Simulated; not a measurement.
**ScBi (Fm-3m): the cell at rest**

Wanted: the relaxed cell of ScBi (Fm-3m).

Main program and level: unnamed code; DFT PBEsol, scalar-relativistic, plane waves, PAW; PAW set soft_1.

### Step 1. Starting point

Symmetry: Fm-3m, No. 225, cubic system. The conventional cell has a = 6.024 Å, b = 6.024 Å, c = 6.024 Å, α = 90.00°, β = 90.00°, γ = 90.00°. Nearest to Sc lie 6 Bi at 3.01 Å. Bi has 6 Sc at 3.01 Å nearest. Farther neighbours are not listed.

### Step 2. A coarse first look

A quick single point on a coarse mesh tells whether the cell has a gap and how far it is from rest, which sets the k mesh and smearing that follow.

Contents of input.yaml:

```yaml
crystal:
  lattice:
    - [0.0, 3.0120973178, 3.0120973178]
    - [3.0120973178, 0.0, 3.0120973178]
    - [3.0120973178, 3.0120973178, 0.0]
  atoms:
    - { symbol: Sc, position: [0.5, 0.5, 0.5] }
    - { symbol: Bi, position: [0.0, 0.0, 0.0] }
kpoints:
  mp_grid: { grid: [6, 6, 6] }
hamiltonian:
  xc: pbesol
  pseudopotentials: { kind: paw, paw: { folder: soft_1 }, xc_functional: pbe }
scf:
  occupations: { method: gaussian, width: 0.1 }
output:
  forces: true
  stress: true
  eigenvalues: true
```

On the command line:

```
> dft run input.yaml --threads 4 --pin off --max-ram 10240MiB --backend cpu --events-out ev --progress --plain --runs-dir out
```

Numbers of over 12 decimals in the logs are rounded to 6 here.

The program printed:

```text
Engine: dft, aarch64-unknown-linux-gnu
Pseudopotentials: kind: paw
Pseudopotential: Sc, paw, valence charge 11, recommended cutoff 420 eV (normal), soft_1/Sc.paw
Pseudopotential: Bi, paw, valence charge 15, recommended cutoff 420 eV (normal), soft_1/Bi.paw
Functional definition: PBEsol
  exchange = pbesol_x
  correlation = pbesol_c
Crystal: 2 atoms, lattice volume = 54.656 Å³
[...]
--- Band table (eV; the first three rows and the last of 16) ---
  k-point 0: bands = [... 9 lower, -1.0559, 11.2834, 11.2834, 11.2834, 11.6728, 11.6728, 11.8190, 11.8190]
  k-point 1: bands = [... 9 lower, -0.8059, 9.2824, 10.2650, 10.2650, 11.5251, 11.5251, 11.7710, 13.3848]
  k-point 2: bands = [... 9 lower, -0.2008, 6.9944, 9.3217, 9.3217, 11.9247, 11.9247, 12.0269, 14.7487]
  k-point 15: bands = [... 9 lower, 0.3126, 7.3222, 8.3179, 8.5444, 11.5907, 12.3730, 12.3973, 12.5236]
[key lines of the parts left out:]
SCF converged after 7 iterations
Free energy (F): -14357.283241 eV
Fermi energy:    10.434775 eV
P = ⅓ Tr σ = -2.4507 GPa (-24.507 kbar)
```

Run time: 0.56 s. Hardware: 4 threads of Arm Neoverse V1, shared host; peak memory 0.32 GiB; 1.5 s of CPU time.

Numbers from this step:

- pressure: -2.451 GPa
- volume per atom: 27.33 Å³
- gap on the k-mesh: 0 eV

The coarse mesh shows no gap and a pressure of -2.5 GPa.

### Step 3. Bringing the structure to rest

Harmonic phonons are second derivatives at a point where the forces vanish, and they are wanted at zero stress, so atoms and cell are relaxed first.

Changes to input.yaml since step 2:

```diff
@@ -9,3 +9,3 @@
 kpoints:
-  mp_grid: { grid: [6, 6, 6] }
+  mp_grid: { grid: [12, 12, 12] }
 hamiltonian:
@@ -19 +19,6 @@
   eigenvalues: true
+relax:
+  adjacent_minimum: "off"
+  f_tol: 0.005
+  max_steps: 80
+  cell: { stress_tol: 0.05 }
```

The program printed:

```text
[...]
Crystal: 2 atoms, lattice volume = 54.656 Å³
Basis set: ecut = 420 eV, 1067 PW (Γ), exchange–correlation on 60×60×60 points (8 copies of the dense FFT grid, shifted against one another)
Bands: 17, of which v1, the nominal top of the filled ones, is band 13 counted from 1 (12 counted from 0)
Symmetry: 48 space group operations
[...]
k-points: 72 of 1728
[...]
SCF iter   1: F=—  HF=-14357.497505 eV  |F-HF|=—  |Δ(HF+E_count)|=         —  Δρ=3.48e-2  dr2=9.56e-1  ethr=3.10e-3  ⟨swp⟩=5.5  Hψ=5229  notcnv=0
[...]
SCF iter   8: F=-14357.289919 eV  HF=-14357.289919 eV  |F-HF|=4.40e-9  |Δ(HF+E_count)|=   1.62e-8  Δρ=3.40e-6  dr2=1.01e-8  ethr=3.85e-10  ⟨swp⟩=5.0  Hψ=4889  notcnv=0
SCF 1 converged in 8 iterations: F = -14357.289919 eV  dr2 = 1.01e-8
[...]
relax step   1: F+E_penalty+E_count = -14357.28991889 eV  Δ(F+E_penalty+E_count) = +0.000e0 eV  max|allowed force component| = 1.331e-29 eV/Å  Δτ_max = 0.0000 Å  P = -2.472 GPa  Ω = 54.656 Å³  (8 SCF iters, dr2 threshold 1.00e-7 eV, accepted)
Crystal: 2 atoms, lattice volume = 50.977 Å³
Basis set: ecut = 420 eV, 965 PW (Γ), exchange–correlation on 60×60×60 points (8 copies of the dense FFT grid, shifted against one another)
[...]
iter 1 solved again at ethr=7.87e-5 eV; its pass at ethr=3.10e-3 eV (dr2=2.05e-2 eV) is discarded
[...]
SCF iter   6: F=-14357.299725 eV  HF=-14357.299725 eV  |F-HF|=2.46e-8  |Δ(HF+E_count)|=   1.48e-7  Δρ=9.84e-6  dr2=4.20e-8  ethr=7.69e-10  ⟨swp⟩=5.2  Hψ=4984  notcnv=0
SCF 2 converged in 6 iterations: F = -14357.299725 eV  dr2 = 4.20e-8
relax step   2: F+E_penalty+E_count = -14357.29972499 eV  Δ(F+E_penalty+E_count) = -9.806e-3 eV  max|allowed force component| = 1.261e-29 eV/Å  Δτ_max = 0.0000 Å  P = +1.899 GPa  Ω = 50.977 Å³  energy of the carried Pulay correction = +1.703e-4 eV  (6 SCF iters, dr2 threshold 2.00e-7 eV, accepted)
Crystal: 2 atoms, lattice volume = 52.512 Å³
[...]
SCF iter   6: F=-14357.307920 eV  HF=-14357.307920 eV  |F-HF|=1.19e-9  |Δ(HF+E_count)|=   3.19e-8  Δρ=3.51e-6  dr2=7.33e-9  ethr=7.69e-10  ⟨swp⟩=5.0  Hψ=4830  notcnv=0
SCF 3 converged in 6 iterations: F = -14357.307920 eV  dr2 = 7.33e-9
relax step   3: F+E_penalty+E_count = -14357.30792047 eV  Δ(F+E_penalty+E_count) = -8.195e-3 eV  max|allowed force component| = 9.926e-30 eV/Å  Δτ_max = 0.0000 Å  P = -0.121 GPa  Ω = 52.512 Å³  energy of the carried Pulay correction = +9.778e-5 eV  (6 SCF iters, dr2 threshold 2.00e-7 eV, accepted)
[...]
relax step   4: F+E_penalty+E_count = -14357.30796248 eV  Δ(F+E_penalty+E_count) = -4.201e-5 eV  max|allowed force component| = 1.072e-29 eV/Å  Δτ_max = 0.0000 Å  P = -0.005 GPa  Ω = 52.417 Å³  energy of the carried Pulay correction = +1.022e-4 eV  (4 SCF iters, dr2 threshold 3.69e-8 eV, accepted)
[...]
SCF iter   5: F=-14357.307861 eV  HF=-14357.307861 eV  |F-HF|=1.82e-11  |Δ(HF+E_count)|=  1.82e-12  Δρ=1.75e-7  dr2=1.70e-11  ethr=1.00e-12  ⟨swp⟩=5.0  Hψ=4614  notcnv=0
SCF 5 converged in 5 iterations: F = -14357.307861 eV  dr2 = 1.70e-11
relax step   5: F+E_penalty+E_count = -14357.30786119 eV  Δ(F+E_penalty+E_count) = +1.013e-4 eV  max|allowed force component| = 1.308e-29 eV/Å  Δτ_max = 0.0000 Å  P = -0.005 GPa  Ω = 52.417 Å³  stress off target by 5.29e-3 GPa  SCF on the basis re-selected at this cell (its energy is not comparable with the rows above)  (5 SCF iters)
basis re-selected at this cell: Δ(F+E_penalty+E_count) = +1.013e-4 eV, ΔP = -0.000 GPa vs the last step (what re-selecting the basis moved, of the pressure what is left beyond the Pulay correction that the steps carried, after the strain that the cell walked since its last selection, with what the two solves' SCF thresholds leave and, on support functions, any second-order correction that the steps lacked; it is no m [...]
SCF converged after 5 iterations
Free energy (F): -14357.307861 eV
[...]
Internal energy: -14357.305668 eV  (E = F + TS)
E sigma→0 (E₀):  -14357.306765 eV
Entropy (-TS):   -0.002193 eV (-1.096 meV/atom)
Fermi energy:    11.158902 eV
[...]
--- Stress (GPa, compression-positive) ---
       -0.005288      -0.000000      -0.000000
       -0.000000      -0.005288      -0.000000
       -0.000000      -0.000000      -0.005288
  P = ⅓ Tr σ = -0.0053 GPa (-0.053 kbar)
--- Band table (eV; the first three rows and the last of 72) ---
  k-point 0: bands = [... 9 lower, -0.6537, 11.8851, 11.8851, 11.8851, 12.3255, 12.3255, 12.5109, 12.5109]
  k-point 1: bands = [... 9 lower, -0.5845, 11.1832, 11.5309, 11.5309, 12.0321, 12.0321, 12.4431, 13.2686]
  k-point 2: bands = [... 9 lower, -0.3846, 9.8691, 10.8541, 10.8541, 12.1466, 12.1466, 12.4430, 14.1427]
  k-point 71: bands = [... 9 lower, 0.8573, 8.2239, 8.2239, 8.8108, 12.7801, 12.7801, 13.1216, 13.2131]
--- Relaxed structure (4 steps of the walk, 4 accepted, 1 SCFs on fresh bases) ---
  F+E_penalty+E_count = -14357.30786119 eV   max|allowed force component| = 1.308e-29 eV/Å   (the final SCF, on the basis selected at the relaxed cell)
  cell:  # Å, volume = 52.4174 Å³
    - [0, 2.970402, 2.970402]
    - [2.970402, 0, 2.970402]
    - [2.970402, 2.970402, 0]
  atoms:
    - { symbol: Sc, position: [0.5, 0.5, 0.5] }
    - { symbol: Bi, position: [0, 0, 0] }
```

Run time: 5.8 s. Hardware: 4 threads; peak memory 0.41 GiB; 21 s of CPU time.

Relaxation path:

```tsv
step	energy less that of the first step (eV)	largest force component (eV/Å)	pressure (GPa)	volume (Å³)
1	0.0000	0.0000	-2.47	54.66
2	-0.0098	0.0000	1.90	50.98
3	-0.0180	0.0000	-0.12	52.51
4	-0.0180	0.0000	-0.01	52.42
5*	-0.0179	0.0000	-0.01	52.42
```

Relaxation steps marked * repeat the geometry before them on a plane-wave basis chosen anew for their cell, so energy and pressure can jump there.

The run keeps the 48 symmetry operations that it works with, so distortions that break them were not tested.

```tsv
conventional cell, symmetrised	before	after	change
a (Å)	6.024	5.941	-1.4 %
b (Å)	6.024	5.941	-1.4 %
c (Å)	6.024	5.941	-1.4 %
volume (Å³/atom)	27.33	26.21	-4.1 %
```

Final coordinates:

```
Sc Bi
1.0
     0.00000    2.97040    2.97040
     2.97040    0.00000    2.97040
     2.97040    2.97040    0.00000
Sc Bi
1 1
Cartesian
  2.9704 2.9704 2.9704
  0.0000 0.0000 0.0000
```

Numbers from this step:

```yaml
pressure: -0.005288 GPa
volume_per_atom: 26.21 Å³
```

In this step the volume went from 27.33 to 26.21 Å³/atom.

### Step 4. Tight relaxation

Phonons need a cell at rest on their own settings, so the relaxation is repeated with tight tolerances on forces and stress on the k mesh and occupations of the first response run.

input.yaml, the sections that differ from step 3:

```yaml
crystal:
  lattice:
    - [0.0, 2.9704017169, 2.9704017169]
    - [2.9704017169, 0.0, 2.9704017169]
    - [2.9704017169, 2.9704017169, 0.0]
  atoms:
    - { symbol: Sc, position: [0.5, 0.5, 0.5] }
    - { symbol: Bi, position: [0.0, 0.0, 0.0] }
scf:
  occupations: { method: methfessel_paxton, width: 0.2 }
relax:
  adjacent_minimum: "off"
  f_tol: 0.001
  max_steps: 60
  cell: { stress_tol: 0.01 }
# kpoints, hamiltonian, output: as in step 3
```

The program printed:

```text
[...]
Crystal: 2 atoms, lattice volume = 52.417 Å³
Basis set: ecut = 420 eV, 965 PW (Γ), exchange–correlation on 60×60×60 points (8 copies of the dense FFT grid, shifted against one another)
Bands: 17, of which v1, the nominal top of the filled ones, is band 13 counted from 1 (12 counted from 0)
Symmetry: 48 space group operations
[...]
k-points: 72 of 1728
[...]
k-point 71: bands = [... 9 lower, 0.8573, 8.2239, 8.2239, 8.8108, 12.7798, 12.7798, 13.1214, 13.2128]
--- Relaxed structure (1 steps of the walk, 1 accepted, 1 SCFs on fresh bases) ---
[...]
cell:  # Å, volume = 52.4174 Å³
    - [0.0, 2.9704017169, 2.9704017169]
    - [2.9704017169, 0.0, 2.9704017169]
    - [2.9704017169, 2.9704017169, 0.0]
  atoms:
    - { symbol: Sc, position: [0.500000, 0.500000, 0.500000] }
    - { symbol: Bi, position: [0.0, 0.0, 0.0] }
[key lines of the parts left out:]
SCF converged after 6 iterations
Free energy (F): -14357.306867 eV
Fermi energy:    11.167345 eV
P = ⅓ Tr σ = -0.0090 GPa (-0.090 kbar)
```

It took 2.6 s on 4 threads; peak memory 0.4 GiB; 9.2 s of CPU time.

Little changed from the start: no atom moved by 0.005 Å and no cell edge by 0.1 %.

This step gave:

```
pressure : -0.009045 GPa
```

The forces vanish by symmetry and the pressure is -0.009 GPa, within the tolerances set. The cell now holds 26.21 Å³/atom.

### Step 5. Outcome

* space group after relaxation (within 0.01 Å): Fm-3m
* lattice constant a: 5.941 Å
* lattice constant b: 5.941 Å
* lattice constant c: 5.941 Å
* volume per atom: 26.2 Å³

The forces vanish by symmetry and the pressure is -0.009 GPa, within the tolerances set. The cell now holds 26.21 Å³/atom. The relaxation keeps the symmetry of its start, so it says nothing on stability against lower symmetry. Spin-orbit coupling is left out, which can matter for the heavy elements here. The PAW files were made for PBE and serve the other functionals too.

[Logs are printed without paths, hosts, clocks, repeated set-up lines and the standing remarks that a program may print on its own settings, such as how far it seeks lower states.]

[Hosts, paths, dates, database ids (printed as entryN), source tags and the programs' standing remarks are cut or masked in the printed files.]
